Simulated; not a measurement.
# Si2N2O (Sinoite): a band-gap study from LDA to G0W0 at the band limit, part 3 of 3

The study climbs from cheap functionals to G0W0 on Si2N2O (Sinoite) and then asks what each convergence step is worth.

Density functionals, hybrids, G0W0, plane waves, PAW. Known limits of the many-body steps: not at the basis limit; coarse k mesh.

So far. Step 8 (G0W0, 4×4×4 mesh, 647 empty bands, screening to 180 eV …): Against the run with 4×4×4 mesh, 301 empty bands, screening to 108 eV, PAW set soft_1 files, the gap moves by +0.16 eV. Step 9 (G0W0@LDA, 2×2×2 mesh, 301 empty bands, screening to 108 …): Against the run with 4×4×4 mesh, 301 empty bands, screening to 108 eV, PAW set soft_1 files, the gap moves by +0.015 eV.

In doubt: masses and optical values from hybrid runs of this build are listed as unsure (steps 10, 13), which bears on the screening that GW takes from such a start.

## (10) G0W0@HSE06, 4×4×4 mesh, 301 empty bands, screening to 108 eV, PAW set soft_1 files

One-shot GW remembers its start. Another functional's orbitals and levels show by how much.

This step: G0W0 on HSE06, plane waves, PAW; PAW set soft_1.

input.yaml

```yaml
crystal:
  lattice:
    - [4.4345, -2.7465, 0.0]
    - [4.4345, 2.7465, 0.0]
    - [0.0, 0.0, 4.849]
  atoms:
    - { symbol: Si, position: [0.0268637667, 0.3273850703, 0.2756089553] }
    - { symbol: Si, position: [0.9731362333, 0.6726149297, 0.7756089553] }
    - { symbol: Si, position: [0.6726149297, 0.9731362333, 0.2756089553] }
    - { symbol: Si, position: [0.3273850703, 0.0268637667, 0.7756089553] }
    - { symbol: "N", position: [0.0959594669, 0.3430010005, 0.6197741386] }
    - { symbol: "N", position: [0.9040405331, 0.6569989995, 0.1197741386] }
    - { symbol: "N", position: [0.6569989995, 0.9040405331, 0.6197741386] }
    - { symbol: "N", position: [0.3430010005, 0.0959594669, 0.1197741386] }
    - { symbol: O, position: [0.7922063002, 0.2077936998, 0.2252338121] }
    - { symbol: O, position: [0.2077936998, 0.7922063002, 0.7252338121] }
kpoints:
  mp_grid: { grid: [4, 4, 4] }
hamiltonian:
  xc: hse06
  pseudopotentials: { kind: paw, paw: { folder: soft_1 } }
scf:
  occupations: { method: fixed }
gw:
  n_empty_bands: 301
  ecut_chi: 108
  qp_bands: [v3, c3]
  qp_kpoints: band_edges
  screening: { model: contour_deformation }
```

Command:

```bash
$ dft run input.yaml --threads 3 --pin off --max-ram 92160MiB --backend cuda --events-out ev --progress --plain --runs-dir out --devices 1 --max-vram 13GiB
```

Numbers of over 12 decimals in the logs are rounded to 6 here.

What it wrote:

```text
GPUs: using 1 of 1 available (devices: 1).
[...]
GPU FFT provider: cuFFT
GPU libraries: cuBLAS 13.8.2, cuFFT 12.4.0, cuSOLVER 12.3.4
Crystal: 10 atoms, lattice volume = 118.115 Å³
Basis set: ecut = 420 eV, 2291 PW (Γ)
Bands: 34, of which v1, the nominal top of the filled ones, is band 24 counted from 1 (23 counted from 0)
Symmetry: 4 space group operations
[...]
k-points: 21 of 64 (time reversal used)
[...]
1    22      3.2148   -21.4197     3.0768   -17.8129  0.8225     2.6830     2.6848  root
     1    23      3.8585   -22.0312     3.0497   -18.5060  0.8242     3.3817     3.3831  root
[...]
20    24      3.8300   -21.5171     2.9633   -18.0731  0.8240     3.3479     3.3493  root
    20    25     12.2268    -7.8410    -3.9597   -12.7050  0.8582    13.1352    13.1312  root
    20    26     12.2268    -7.8410    -3.9597   -12.7050  0.8582    13.1352    13.1312  root
    20    27     13.2337    -7.1721    -4.0941   -12.1315  0.8569    14.1030    14.0991  root
[key lines of the parts left out:]
Free energy (F): -5227.296996 eV
Fermi energy:    4.501034 eV
```

Wall time 94 s (1 × NVIDIA H100 80GB HBM3 (shared by 6 runs) with 3 threads of AMD EPYC 7R13 (Zen 3), shared host); peak memory 2 GiB.

Numbers from this step:

```
bands summed                                 : 325
RPA ε∞ on this mesh (eigenvalues)            : 2.611, 2.812, 2.911
plane waves in the screening matrix          : 291
G0W0 gap on the mesh                         : 7.605 eV
k of the valence top                         : 0, 0, 0
k of the conduction bottom                   : 0, 0, 0
starting gap on the mesh                     : 6.623 eV
least direct G0W0 gap on the computed points : 7.605 eV
```

Against the run with 4×4×4 mesh, 301 empty bands, screening to 108 eV, PAW set soft_1 files on LDA, the gap moves by +0.71 eV, while the start moved by +1.68 eV.

## (11) G0W0@LDA, 4×4×4 mesh, 301 empty bands, screening to 108 eV, plasmon pole, PAW set soft_1 files

A plasmon pole stands in for the full frequency dependence of the screening; this run shows what that costs in accuracy.

This step: G0W0 on LDA, plane waves, PAW; PAW set soft_1.

Edit input.yaml of step 10 so:

```diff
@@ -19,4 +19,4 @@
 hamiltonian:
-  xc: hse06
-  pseudopotentials: { kind: paw, paw: { folder: soft_1 } }
+  xc: lda
+  pseudopotentials: { kind: paw, paw: { folder: soft_1 }, xc_functional: pbe }
 scf:
@@ -28,2 +28,2 @@
   qp_kpoints: band_edges
-  screening: { model: contour_deformation }
+  screening: { model: godby_needs }
```

What it wrote:

```text
GPUs: using 1 of 1 available (devices: 1).
[...]
GPU FFT provider: cuFFT
GPU libraries: cuBLAS 13.8.2, cuFFT 12.4.0, cuSOLVER 12.3.4
Crystal: 10 atoms, lattice volume = 118.115 Å³
Basis set: ecut = 420 eV, 2291 PW (Γ)
Bands: 34, of which v1, the nominal top of the filled ones, is band 24 counted from 1 (23 counted from 0)
Symmetry: 4 space group operations
[...]
k-points: 21 of 64 (time reversal used)
[...]
1    23      4.5920   -21.9408     3.3953   -17.6515  0.8038     3.6935     3.6980  root
[...]
20    24      4.5599   -21.3700     3.2934   -17.1972  0.8035     3.6762     3.6806  root
    20    25     11.2031    -8.2157    -4.2859   -14.0125  0.8389    12.7250    12.7140  root
    20    26     11.2031    -8.2157    -4.2859   -14.0125  0.8389    12.7250    12.7140  root
    20    27     12.1146    -7.5030    -4.4644   -13.5129  0.8386    13.6725    13.6601  root
[key lines of the parts left out:]
SCF converged after 9 iterations
Free energy (F): -5053.278206 eV
Fermi energy:    5.211648 eV
```

Run time: 47 s. Hardware: 1 × NVIDIA H100 80GB HBM3 (shared by 6 runs) with 3 threads; peak memory 2.1 GiB; 91 s of CPU time.

Numbers from this step:

| Item | Value |
| --- | --- |
| bands summed | 325 |
| plasmon-pole fit frequency | 23.67 eV |
| RPA ε∞ on this mesh (eigenvalues) | 3.051, 3.297, 3.439 |
| plane waves in the screening matrix | 291 |
| G0W0 gap on the mesh | 6.858 eV |
| k of the valence top | 0, 0, 0 |
| k of the conduction bottom | 0, 0, 0 |
| starting gap on the mesh | 4.942 eV |
| least direct G0W0 gap on the computed points | 6.858 eV |

Against the run with 4×4×4 mesh, 301 empty bands, screening to 108 eV, PAW set soft_1 files, the gap moves by −0.03 eV.

## (12) G0W0@LDA, 4×4×4 mesh, 301 empty bands, screening to 108 eV, hard PAW files

Other atomic data (hard PAW) test the pseudisation: the cutoff goes from 420 to 930 eV, with the same valence electrons.

This step: G0W0 on LDA, plane waves, PAW.

Edit input.yaml of step 11 so:

```diff
@@ -20,3 +20,3 @@
   xc: lda
-  pseudopotentials: { kind: paw, paw: { folder: soft_1 }, xc_functional: pbe }
+  pseudopotentials: { kind: paw, source: dft }
 scf:
@@ -28,2 +28,2 @@
   qp_kpoints: band_edges
-  screening: { model: godby_needs }
+  screening: { model: contour_deformation }
```

What it wrote:

```text
GPUs: using 1 of 1 available (devices: 1).
[...]
GPU FFT provider: cuFFT
GPU libraries: cuBLAS 13.8.2, cuFFT 12.4.0, cuSOLVER 12.3.4
Crystal: 10 atoms, lattice volume = 118.115 Å³
Basis set: ecut = 930 eV, 7583 PW (Γ)
Bands: 34, of which v1, the nominal top of the filled ones, is band 24 counted from 1 (23 counted from 0)
Symmetry: 4 space group operations
[...]
k-points: 21 of 64 (time reversal used)
[...]
1    23      4.6011   -21.9272     3.3501   -17.6388  0.7949     3.6552     3.6628  root
[...]
20    24      4.5679   -21.3366     3.2470   -17.1709  0.7947     3.6419     3.6492  root
    20    25     11.2097    -8.0888    -4.3392   -13.9231  0.8333    12.7204    12.7048  root
    20    26     11.2097    -8.0888    -4.3392   -13.9231  0.8333    12.7204    12.7048  root
    20    27     12.1221    -7.3784    -4.5237   -13.4210  0.8316    13.6586    13.6410  root
[key lines of the parts left out:]
SCF converged after 9 iterations
Free energy (F): -5053.028791 eV
Fermi energy:    5.221575 eV
```

The job ended after 74 s (1 × NVIDIA H100 80GB HBM3 (shared by 6 runs) with 3 threads; peak memory 2.4 GiB; 2.1 min of CPU time).

This step gave:

| Item | Value |
| --- | --- |
| bands summed | 325 |
| RPA ε∞ on this mesh (eigenvalues) | 3.047, 3.294, 3.436 |
| plane waves in the screening matrix | 291 |
| G0W0 gap on the mesh | 6.905 eV |
| k of the valence top | 0, 0, 0 |
| k of the conduction bottom | 0, 0, 0 |
| starting gap on the mesh | 4.950 eV |
| least direct G0W0 gap on the computed points | 6.905 eV |

Against the run with 4×4×4 mesh, 301 empty bands, screening to 108 eV, PAW set soft_1 files, the gap moves by +0.013 eV.

## (13) G0W0@PBE0, 4×4×4 mesh, 301 empty bands, screening to 108 eV, PAW set soft_1 files

This step: G0W0 on PBE0, plane waves, PAW; PAW set soft_1.

Edit input.yaml of step 12 so:

```diff
@@ -19,4 +19,4 @@
 hamiltonian:
-  xc: lda
-  pseudopotentials: { kind: paw, source: dft }
+  xc: pbe0
+  pseudopotentials: { kind: paw, paw: { folder: soft_1 } }
 scf:
```

What it wrote:

```text
GPUs: using 1 of 1 available (devices: 1).
[...]
GPU FFT provider: cuFFT
GPU libraries: cuBLAS 13.8.2, cuFFT 12.4.0, cuSOLVER 12.3.4
Crystal: 10 atoms, lattice volume = 118.115 Å³
Basis set: ecut = 420 eV, 2291 PW (Γ)
Bands: 34, of which v1, the nominal top of the filled ones, is band 24 counted from 1 (23 counted from 0)
Symmetry: 4 space group operations
[...]
k-points: 21 of 64 (time reversal used)
[...]
1    22      2.8106   -21.4291     2.9592   -18.2264  0.8310     2.5668     2.5672  root
     1    23      3.4548   -22.0449     2.9387   -18.9223  0.8325     3.2708     3.2710  root
[...]
20    24      3.4286   -21.5265     2.8512   -18.4837  0.8323     3.2369     3.2371  root
    20    25     12.6020    -7.8316    -3.8569   -12.3218  0.8649    13.2370    13.2353  root
    20    26     12.6020    -7.8316    -3.8569   -12.3218  0.8649    13.2370    13.2353  root
    20    27     13.6117    -7.1569    -3.9846   -11.7375  0.8638    14.2094    14.2077  root
[key lines of the parts left out:]
Free energy (F): -5228.453735 eV
Fermi energy:    4.102722 eV
```

Run time: 2.1 min. Hardware: 1 × NVIDIA H100 80GB HBM3 (shared by 6 runs) with 3 threads; peak memory 2 GiB; 2.9 min of CPU time.

This step gave:

```yaml
bands_summed: 325
rpa_eps_infinity_on_this_mesh_eigenvalues: 2.526, 2.709, 2.800
plane_waves_in_the_screening_matrix: 291
g0w0_gap_on_the_mesh: 7.805 eV
k_of_the_valence_top: 0, 0, 0
k_of_the_conduction_bottom: 0, 0, 0
starting_gap_on_the_mesh: 7.375 eV
least_direct_g0w0_gap_on_the_computed_points: 7.805 eV
```

Against the run with 4×4×4 mesh, 301 empty bands, screening to 108 eV, PAW set soft_1 files on HSE06, the gap moves by +0.20 eV, while the start moved by +0.75 eV.

## (14) The ladder

Times are wall times on 1 × NVIDIA H100 80GB HBM3 (shared by 6 runs) with 3 threads of AMD EPYC 7R13 (Zen 3), shared host, good to a factor of about two. G0W0 rows are gaps on the mesh, lowered by the amount that the mesh misses the start's edges, a rough step that assumes the same correction there.

| level | gap (eV) | least direct gap (eV) | time |
| --- | --- | --- | --- |
| LDA | 4.94 | 4.94 | 10 s |
| HSE06 | 6.62 | 6.62 | 34 s |
| PBE0 | 7.38 | 7.38 | 48 s |
| G0W0@LDA (106 empty bands) | 6.60 | - | 17 s |
| G0W0@LDA (301 empty bands) | 6.89 | - | 50 s |
| G0W0@LDA (647 empty bands) | 7.05 | - | 1.9 min |
| G0W0@LDA (301 empty bands, 2×2×2) | 6.91 | - | 15 s |
| G0W0@HSE06 (301 empty bands) | 7.60 | - | 94 s |
| G0W0@LDA (301 empty bands, plasmon pole) | 6.86 | - | 47 s |
| G0W0@LDA (301 empty bands, hard PAW) | 6.90 | - | 74 s |
| G0W0@PBE0 (301 empty bands) | 7.80 | - | 2.1 min |

## (15) Adding up the best estimate

| term | eV | running total (eV) |
| --- | --- | --- |
| G0W0 on the mesh, top rung | 7.050 | 7.050 |
| to the limit, by a line in one over the bands through the two top rungs | +0.149 | 7.199 |

Changes that are not added in, each against a run with equal bands and cutoff:

| change | eV |
| --- | --- |
| the coarser 2×2×2 mesh (change of the correction alone) | +0.02 |
| start HSE06 | +0.71 |
| plasmon pole in place of full frequency | −0.03 |
| hard PAW files | +0.01 |
| start PBE0 | +0.91 |

## (16) Outcome

```yaml
lda_gap: 4.94 eV, direct
hse06: 6.62 eV
pbe0: 7.38 eV
g0w0_top_rung_on_the_mesh: 7.05 eV
best_estimate_g0w0_lda: 7.20 eV
gw_settings_of_the_top_rung: 4×4×4 mesh, 647 empty bands, screening to 180 eV, PAW set soft_1 files
known_limits: one-shot GW, static lattice
```

What this shows: The best estimate for G0W0@LDA is 7.20 eV, direct on the mesh, against 4.94 eV at the start. The pair of rungs below gives a limit −0.11 eV away. Of the changes left open the largest, +0.91 eV, comes from starting at PBE0. Among the functionals PBE0 comes nearest: +0.18 eV from the estimate. The RPA ε∞ on the GW mesh averages 3.2 against 3.4 from perturbation theory, which takes a denser mesh of its own and holds the xc response as well. All runs took 11 min, 81 % of it in G0W0.

[Paths, hosts, dates, memory and timing lines, banners, echoed tables and standing remarks are left out of the program output.]

[Logs are printed without paths, hosts, clocks, repeated set-up lines and the standing remarks that a program may print on its own settings, such as how far it seeks lower states.]

[Runs of the session that timed out or met a known fault of the program may be left out.]

[Cells called generated may have been cut or substituted from an entry of the Crystallography Open Database or the Materials Project.]

[Hosts, paths, dates, database ids (printed as entryN), source tags and the programs' standing remarks are cut or masked in the printed files.]
